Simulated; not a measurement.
```xyz
2
Lattice="0.000 2.826 2.826 2.826 0.000 2.826 2.826 2.826 0.000" Properties=species:S:1:pos:R:3 pbc="T T T" subject="Lattice dynamics of InAs (Fm-3m)" method="DFT PBEsol, scalar-relativistic, plane waves, PAW; PAW set soft_1" program="unnamed code" settings_of_one_run="cutoff 420 eV, 12×12×12 k-mesh, 4×4×4 q-mesh, Methfessel-Paxton occupations, smearing width 0.2 eV, PAW set soft 1" cost="4 runs, 4.8 min in all on 4 threads of Arm Neoverse V2, shared host (the runs of this entry)" notes="With no gap, or one that is small against the smearing, the frequencies hang on the k mesh and the smearing, most of all near Kohn anomalies. The PAW files were made for PBE and serve the other functionals too. These are harmonic frequencies at zero temperature: anharmonic shifts, linewidths and thermal expansion are left out." space_group_after_relaxation_within_0p01_a="Fm-3m" volume_per_atom="22.6 Å³" electronic_character="no gap on this mesh" highest_optical_mode_at_the_zone_centre_no_lo_to_term="123 cm⁻¹" lowest_optical_zone_centre_mode="123 cm⁻¹" lowest_mode_on_the_q_mesh_acoustic_modes_at_gamma_apart="29.8 cm⁻¹" highest_frequency_on_the_path_or_at_a_solved_wavevector="172 cm⁻¹" zero_point_energy_per_atom="18.6 meV" heat_capacity_at_300_k="24.4 J/(mol atoms K)" vibrational_entropy_at_300_k="45.5 J/(mol atoms K)" debye_temperature_second_moment="198 K" imaginary_modes_on_the_4x4x4_q_mesh="none"
In    2.826    2.826    2.826
As    0.000    0.000    0.000
```

[Logs are printed without paths, hosts, clocks, repeated set-up lines and the standing remarks that a program may print on its own settings, such as how far it seeks lower states.]

[Hosts, paths, dates, database ids (printed as entryN), source tags and the programs' standing remarks are cut or masked in the printed files.]
